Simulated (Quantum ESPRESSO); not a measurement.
# CaSe (Fm-3m): a volume series of phonon spectra

Which modes of CaSe drive its thermal expansion?

Experimental results on record:
- heat capacity C_P per formula unit 48.1 J/mol/K near room temperature (given in “High-Throughput Prediction of Finite-Temperature Properties using the Quasi-Harmonic Approximation”, 2016, arXiv:1603.06924)

Method: DFT LDA, scalar-relativistic, plane waves, GBRV ultrasoft pseudopotentials, in Quantum ESPRESSO 7.5.

The database entry behind the starting cell differs from later determinations by our own check (0.1 to 0.3 % short, probably kX units), so it need not match the best structure at ambient conditions.

## Step 1: Starting point

The structure is cubic, space group Fm-3m (No. 225). The conventional cell has a = 5.912 Å, b = 5.912 Å, c = 5.912 Å, α = 90.00°, β = 90.00°, γ = 90.00°. Ca has 6 Se at 2.96 Å nearest. Se has 6 Ca at 2.96 Å nearest. Farther neighbours and most contacts between anions are not listed.

## Step 2: Probe on a coarse mesh

A cheap single point shows whether the cell is a metal or an insulator and how far it is from rest; that sets the k-mesh and the occupations of what follows.

probe.in reads:

```
 &control
    calculation='scf',
    prefix='x',
    outdir='./tmp',
    pseudo_dir='./pseudo',
    tprnfor=.true.,
    tstress=.true.,
    verbosity='high',
 /
 &system
    ibrav=0,
    nat=2,
    ntyp=2,
    ecutwfc=30.0,
    ecutrho=180.0,
    occupations='smearing',
    smearing='gaussian',
    degauss=0.01,
 /
 &electrons
    conv_thr=1.0d-07,
    mixing_beta=0.7,
    electron_maxstep=100,
 /
ATOMIC_SPECIES
 Ca     40.0780  Ca.upf
 Se     78.9710  Se.upf
CELL_PARAMETERS angstrom
     0.000000000    2.956000000    2.956000000
     2.956000000    0.000000000    2.956000000
     2.956000000    2.956000000    0.000000000
ATOMIC_POSITIONS crystal
 Ca     0.000000000   0.000000000   0.000000000
 Se     0.500000000   0.500000000   0.500000000
K_POINTS automatic
 6 6 6 0 0 0
```

Run with:

```bash
$ OMP_NUM_THREADS=1 mpirun -n 8 pw.x -nk 8 -in probe.in > probe.out
```

Log:

```text
Program PWSCF v.7.5

     This program is part of the open-source Quantum ESPRESSO suite
     for quantum simulation of materials; please cite
         "P. Giannozzi et al., J. Phys.:Condens. Matter 21 395502 (2009);
         "P. Giannozzi et al., J. Phys.:Condens. Matter 29 465901 (2017);
         "P. Giannozzi et al., J. Chem. Phys. 152 154105 (2020);
     in publications or presentations arising from this work. More details at

     Message from routine setup:
     using ibrav=0 with symmetry is DISCOURAGED, use correct ibrav instead

     G-vector sticks info
     --------------------
     sticks:   dense  smooth     PW     G-vecs:    dense   smooth      PW
     Sum         769     511    163                14211     7799    1411

     Using Slab Decomposition

     bravais-lattice index     =            0
     lattice parameter (alat)  =       7.8998  a.u.
     unit-cell volume          =     348.6100 (a.u.)^3
     number of atoms/cell      =            2
     number of atomic types    =            2
     number of electrons       =        16.00
     number of Kohn-Sham states=           12
     kinetic-energy cutoff     =      30.0000  Ry
     charge density cutoff     =     180.0000  Ry
     scf convergence threshold =      1.0E-07
     mixing beta               =       0.7000
     number of iterations used =            8  plain     mixing
     Exchange-correlation= SLA  PZ   NOGX NOGC
                           (   1   1   0   0   0   0   0)

     celldm(1)=   7.899840  celldm(2)=   0.000000  celldm(3)=   0.000000
     celldm(4)=   0.000000  celldm(5)=   0.000000  celldm(6)=   0.000000

     crystal axes: (cart. coord. in units of alat)
               a(1) = (   0.000000   0.707107   0.707107 )
               a(2) = (   0.707107   0.000000   0.707107 )
               a(3) = (   0.707107   0.707107   0.000000 )

     reciprocal axes: (cart. coord. in units 2 pi/alat)
               b(1) = ( -0.707107  0.707107  0.707107 )
               b(2) = (  0.707107 -0.707107  0.707107 )
               b(3) = (  0.707107  0.707107 -0.707107 )

     PseudoPot. # 1 for Ca read from file:
     ./pseudo/Ca.upf
     Pseudo is Ultrasoft + core correction, Zval = 10.0
     Using radial grid of  845 points,  6 beta functions with:
                l(1) =   0
                l(2) =   0
                l(3) =   1
                l(4) =   1
                l(5) =   2
                l(6) =   2
     Q(r) pseudized with  8 coefficients,  rinner =    1.500   1.500   1.500
                                                       1.500   1.500

     PseudoPot. # 2 for Se read from file:
     ./pseudo/Se.upf
     Pseudo is Ultrasoft + core correction, Zval =  6.0
     Using radial grid of  877 points,  6 beta functions with:
                l(1) =   0
                l(2) =   0
                l(3) =   1
                l(4) =   1
                l(5) =   2
                l(6) =   2
     Q(r) pseudized with  8 coefficients,  rinner =    1.300   1.300   1.300
                                                       1.300   1.300

     atomic species   valence    mass     pseudopotential
     Ca               10.00    40.07800     Ca( 1.00)
     Se                6.00    78.97100     Se( 1.00)

     48 Sym. Ops., with inversion, found

                                    s                        frac. trans.

      isym =  1     identity

 cryst.   s( 1) = (     1          0          0      )
                  (     0          1          0      )
                  (     0          0          1      )

 cart.    s( 1) = (  1.0000000 -0.0000000  0.0000000 )
                  ( -0.0000000  1.0000000  0.0000000 )
                  ( -0.0000000  0.0000000  1.0000000 )

      isym =  2     180 deg rotation - cart. axis [0,0,1]

 cryst.   s( 2) = (     0          1         -1      )
                  (     1          0         -1      )
                  (     0          0         -1      )

 cart.    s( 2) = ( -1.0000000  0.0000000  0.0000000 )
                  (  0.0000000 -1.0000000  0.0000000 )
                  (  0.0000000 -0.0000000  1.0000000 )

      isym =  3     180 deg rotation - cart. axis [0,1,0]

 cryst.   s( 3) = (     0         -1          1      )
                  (     0         -1          0      )
                  (     1         -1          0      )

 cart.    s( 3) = ( -1.0000000 -0.0000000 -0.0000000 )
                  (  0.0000000  1.0000000 -0.0000000 )
                  (  0.0000000  0.0000000 -1.0000000 )

      isym =  4     180 deg rotation - cart. axis [1,0,0]

 cryst.   s( 4) = (    -1          0          0      )
                  (    -1          0          1      )
                  (    -1          1          0      )

 cart.    s( 4) = (  1.0000000  0.0000000 -0.0000000 )
                  ( -0.0000000 -1.0000000 -0.0000000 )
                  ( -0.0000000 -0.0000000 -1.0000000 )

      isym =  5     180 deg rotation - cart. axis [1,1,0]

 cryst.   s( 5) = (    -1          0          1      )
[...]
cart.    s( 5) = ( -0.0000000  1.0000000 -0.0000000 )
[...]
isym =  6     180 deg rotation - cart. axis [1,-1,0]

 cryst.   s( 6) = (     0         -1          0      )
[...]
cart.    s( 6) = (  0.0000000 -1.0000000 -0.0000000 )
[...]
isym =  7      90 deg rotation - cart. axis [0,0,-1]

 cryst.   s( 7) = (     0          1          0      )
[...]
cart.    s( 7) = (  0.0000000  1.0000000  0.0000000 )
[...]
isym =  8      90 deg rotation - cart. axis [0,0,1]

 cryst.   s( 8) = (     1          0         -1      )
[...]
cart.    s( 8) = ( -0.0000000 -1.0000000  0.0000000 )
[...]
isym =  9     180 deg rotation - cart. axis [1,0,1]

 cryst.   s( 9) = (    -1          1          0      )
[...]
cart.    s( 9) = (  0.0000000  0.0000000  1.0000000 )
[...]
isym = 10     180 deg rotation - cart. axis [-1,0,1]

 cryst.   s(10) = (     0          0         -1      )
[...]
cart.    s(10) = ( -0.0000000  0.0000000 -1.0000000 )
[...]
isym = 11      90 deg rotation - cart. axis [0,1,0]

 cryst.   s(11) = (     0          0          1      )
[...]
cart.    s(11) = ( -0.0000000 -0.0000000  1.0000000 )
[...]
isym = 12      90 deg rotation - cart. axis [0,-1,0]

 cryst.   s(12) = (     1         -1          0      )
[...]
10.1360  11.0985  11.1265  11.1265

     occupation numbers
     1.0000   1.0000   1.0000   1.0000   1.0000   1.0000   1.0000   1.0000
     0.0000   0.0000   0.0000   0.0000

          k = 0.2357 0.0000-0.0000 (   966 PWs)   bands (ev):

   -33.5856 -14.8497 -14.8303 -14.8303  -5.9049   4.2928   5.3962   5.3962
     8.7735   9.6493  10.1089  10.2291

     occupation numbers
     1.0000   1.0000   1.0000   1.0000   1.0000   1.0000   1.0000   1.0000
     0.0000   0.0000   0.0000   0.0000

          k = 0.3536 0.1179-0.1179 (   965 PWs)   bands (ev):

   -33.5826 -14.8924 -14.8368 -14.8357  -5.6580   3.3812   4.7641   4.9735
     8.8693  10.4468  10.6259  11.1691

     occupation numbers
     1.0000   1.0000   1.0000   1.0000   1.0000   1.0000   1.0000   1.0000
     0.0000   0.0000   0.0000   0.0000

          k =-0.2357-0.4714 0.4714 (   972 PWs)   bands (ev):

   -33.5801 -14.9272 -14.8451 -14.8367  -5.4323   2.7582   4.2726   4.6086
     9.6644  11.1070  11.2389  11.4436

     occupation numbers
     1.0000   1.0000   1.0000   1.0000   1.0000   1.0000   1.0000   1.0000
     0.0000   0.0000   0.0000   0.0000

          k =-0.1179-0.3536 0.3536 (   969 PWs)   bands (ev):

   -33.5807 -14.9193 -14.8500 -14.8301  -5.4728   2.8733   4.3506   4.5907
    10.0799  10.6208  11.0266  11.3237

     occupation numbers
     1.0000   1.0000   1.0000   1.0000   1.0000   1.0000   1.0000   1.0000
     0.0000   0.0000   0.0000   0.0000

          k = 0.0000-0.2357 0.2357 (   949 PWs)   bands (ev):

[...]
occupation numbers
[...]
k = 0.4714 0.0000-0.0000 (   962 PWs)   bands (ev):

[...]
occupation numbers
[...]
k =-0.1179-0.5893 0.5893 (   975 PWs)   bands (ev):

[...]
occupation numbers
[...]
k =-0.0000-0.4714 0.4714 (   981 PWs)   bands (ev):

[...]
occupation numbers
[...]
k =-0.7071 0.0000 0.0000 (   982 PWs)   bands (ev):

   -33.5783 -14.9095 -14.8568 -14.8568  -5.5261   3.2197   4.8251   4.8251
     7.6372  10.6079  10.7069  11.6703

     occupation numbers
     1.0000   1.0000   1.0000   1.0000   1.0000   1.0000   1.0000   1.0000
     0.0000   0.0000   0.0000   0.0000

          k =-0.2357-0.4714 0.7071 (   958 PWs)   bands (ev):

   -33.5801 -14.9037 -14.8600 -14.8405  -5.5038   3.1577   4.3552   4.5604
     9.1966  10.6850  11.1748  11.3362

     occupation numbers
     1.0000   1.0000   1.0000   1.0000   1.0000   1.0000   1.0000   1.0000
     0.0000   0.0000   0.0000   0.0000

          k =-0.1179-0.3536 0.5893 (   960 PWs)   bands (ev):

   -33.5789 -14.9064 -14.8699 -14.8475  -5.4251   3.1973   3.9265   4.4078
    10.0650  10.1378  11.3684  11.5465

     occupation numbers
     1.0000   1.0000   1.0000   1.0000   1.0000   1.0000   1.0000   1.0000
     0.0000   0.0000   0.0000   0.0000

          k =-0.7071 0.2357 0.0000 (   978 PWs)   bands (ev):

   -33.5783 -14.8963 -14.8700 -14.8622  -5.4573   3.4572   4.1643   4.2262
     8.9461  10.8069  10.9767  11.4563

     occupation numbers
     1.0000   1.0000   1.0000   1.0000   1.0000   1.0000   1.0000   1.0000
     0.0000   0.0000   0.0000   0.0000

     the Fermi energy is     7.0719 ev

!    total energy              =    -118.40374515 Ry
     estimated scf accuracy    <       0.00000002 Ry
     smearing contrib. (-TS)   =      -0.00000000 Ry
     internal energy E=F+TS    =    -118.40374515 Ry

     The total energy is F=E-TS. E is the sum of the following terms:
     one-electron contribution =     -29.12846265 Ry
     hartree contribution      =      19.37934689 Ry
     xc contribution           =     -41.13716786 Ry
     ewald contribution        =     -67.51746154 Ry

     convergence has been achieved in   7 iterations

     Forces acting on atoms (cartesian axes, Ry/au):

     atom    1 type  1   force =     0.00000000    0.00000000   -0.00000000
     atom    2 type  2   force =    -0.00000000   -0.00000000    0.00000000
     The non-local contrib.  to forces
     atom    1 type  1   force =     0.00000000   -0.00000000   -0.00000000
     atom    2 type  2   force =    -0.00000000   -0.00000000    0.00000000
     The ionic contribution  to forces
     atom    1 type  1   force =    -0.00000000   -0.00000000   -0.00000000
     atom    2 type  2   force =    -0.00000000    0.00000000   -0.00000000
     The local contribution  to forces
     atom    1 type  1   force =     0.00000000    0.00000000   -0.00000000
     atom    2 type  2   force =     0.00000000    0.00000000    0.00000000
     The core correction contribution to forces
     atom    1 type  1   force =    -0.00000000   -0.00000000    0.00000000
     atom    2 type  2   force =     0.00000000    0.00000000    0.00000000
     The Hubbard contrib.    to forces
     atom    1 type  1   force =     0.00000000    0.00000000    0.00000000
     atom    2 type  2   force =     0.00000000    0.00000000    0.00000000
     The SCF correction term to forces
     atom    1 type  1   force =    -0.00000000    0.00000000   -0.00000000
     atom    2 type  2   force =    -0.00000000    0.00000000    0.00000000

     Total force =     0.000000     Total SCF correction =     0.000000

     Computing stress (Cartesian axis) and pressure

          total   stress  (Ry/bohr**3)                   (kbar)     P=      -31.08
  -0.00021127   0.00000000   0.00000000          -31.08        0.00        0.00
   0.00000000  -0.00021127   0.00000000            0.00      -31.08        0.00
   0.00000000   0.00000000  -0.00021127            0.00        0.00      -31.08

     kinetic stress (kbar)   7563.63     -0.00      0.00
                               -0.00   7563.63     -0.00
                                0.00     -0.00   7563.63

     local   stress (kbar)  -2607.44     -0.00     -0.00
                               -0.00  -2607.44     -0.00
                               -0.00     -0.00  -2607.44

     nonloc. stress (kbar)   4223.31      0.00      0.00
                                0.00   4223.31      0.00
                                0.00      0.00   4223.31

     hartree stress (kbar)   2725.87      0.00      0.00
                                0.00   2725.87      0.00
                                0.00      0.00   2725.87

     exc-cor stress (kbar)   8870.81      0.00      0.00
                                0.00   8870.81      0.00
                                0.00      0.00   8870.81

     corecor stress (kbar) -11310.34     -0.00      0.00
                               -0.00 -11310.34      0.00
                                0.00      0.00 -11310.34

     ewald   stress (kbar)  -9496.92      0.00      0.00
                                0.00  -9496.92      0.00
                                0.00      0.00  -9496.92

     hubbard stress (kbar)      0.00      0.00      0.00
                                0.00      0.00      0.00
                                0.00      0.00      0.00

     DFT-D   stress (kbar)      0.00      0.00      0.00
[...]
XDM     stress (kbar)      0.00      0.00      0.00
[...]
dft-nl  stress (kbar)      0.00      0.00      0.00
                                0.00      0.00      0.00
                                0.00      0.00      0.00

     TS-vdW  stress (kbar)      0.00      0.00      0.00
                                0.00      0.00      0.00
                                0.00      0.00      0.00

     MDB     stress (kbar)      0.00      0.00      0.00
                                0.00      0.00      0.00
                                0.00      0.00      0.00

     3D-RISM stress (kbar)      0.00      0.00      0.00
                                0.00      0.00      0.00
                                0.00      0.00      0.00

     Writing all to output data dir ./tmp/x.save/ :
     XML data file, charge density, pseudopotentials, collected wavefunctions

   JOB DONE.
```

Run time: 2.4 s. Hardware: 8 MPI ranks of Arm Neoverse N1, shared host.

This step gave:

| Item | Value |
| --- | --- |
| volume per atom | 25.83 Å³ |
| pressure | -3.108 GPa |
| gap on the k-mesh | 1.867 eV |

The start is under -3.1 GPa at this level and looks like an insulator or semiconductor on this mesh.

[end of part 1 of 8]

[Logs are printed without paths, hosts, clocks, repeated set-up lines and the standing remarks that a program may print on its own settings, such as how far it seeks lower states.]

[Hosts, paths, dates, database ids (printed as entryN), source tags and the programs' standing remarks are cut or masked in the printed files.]

[A step with changed settings may run another functional than the one named; its input shows which.]

[Of the runs on displaced cells, only some may be shown.]
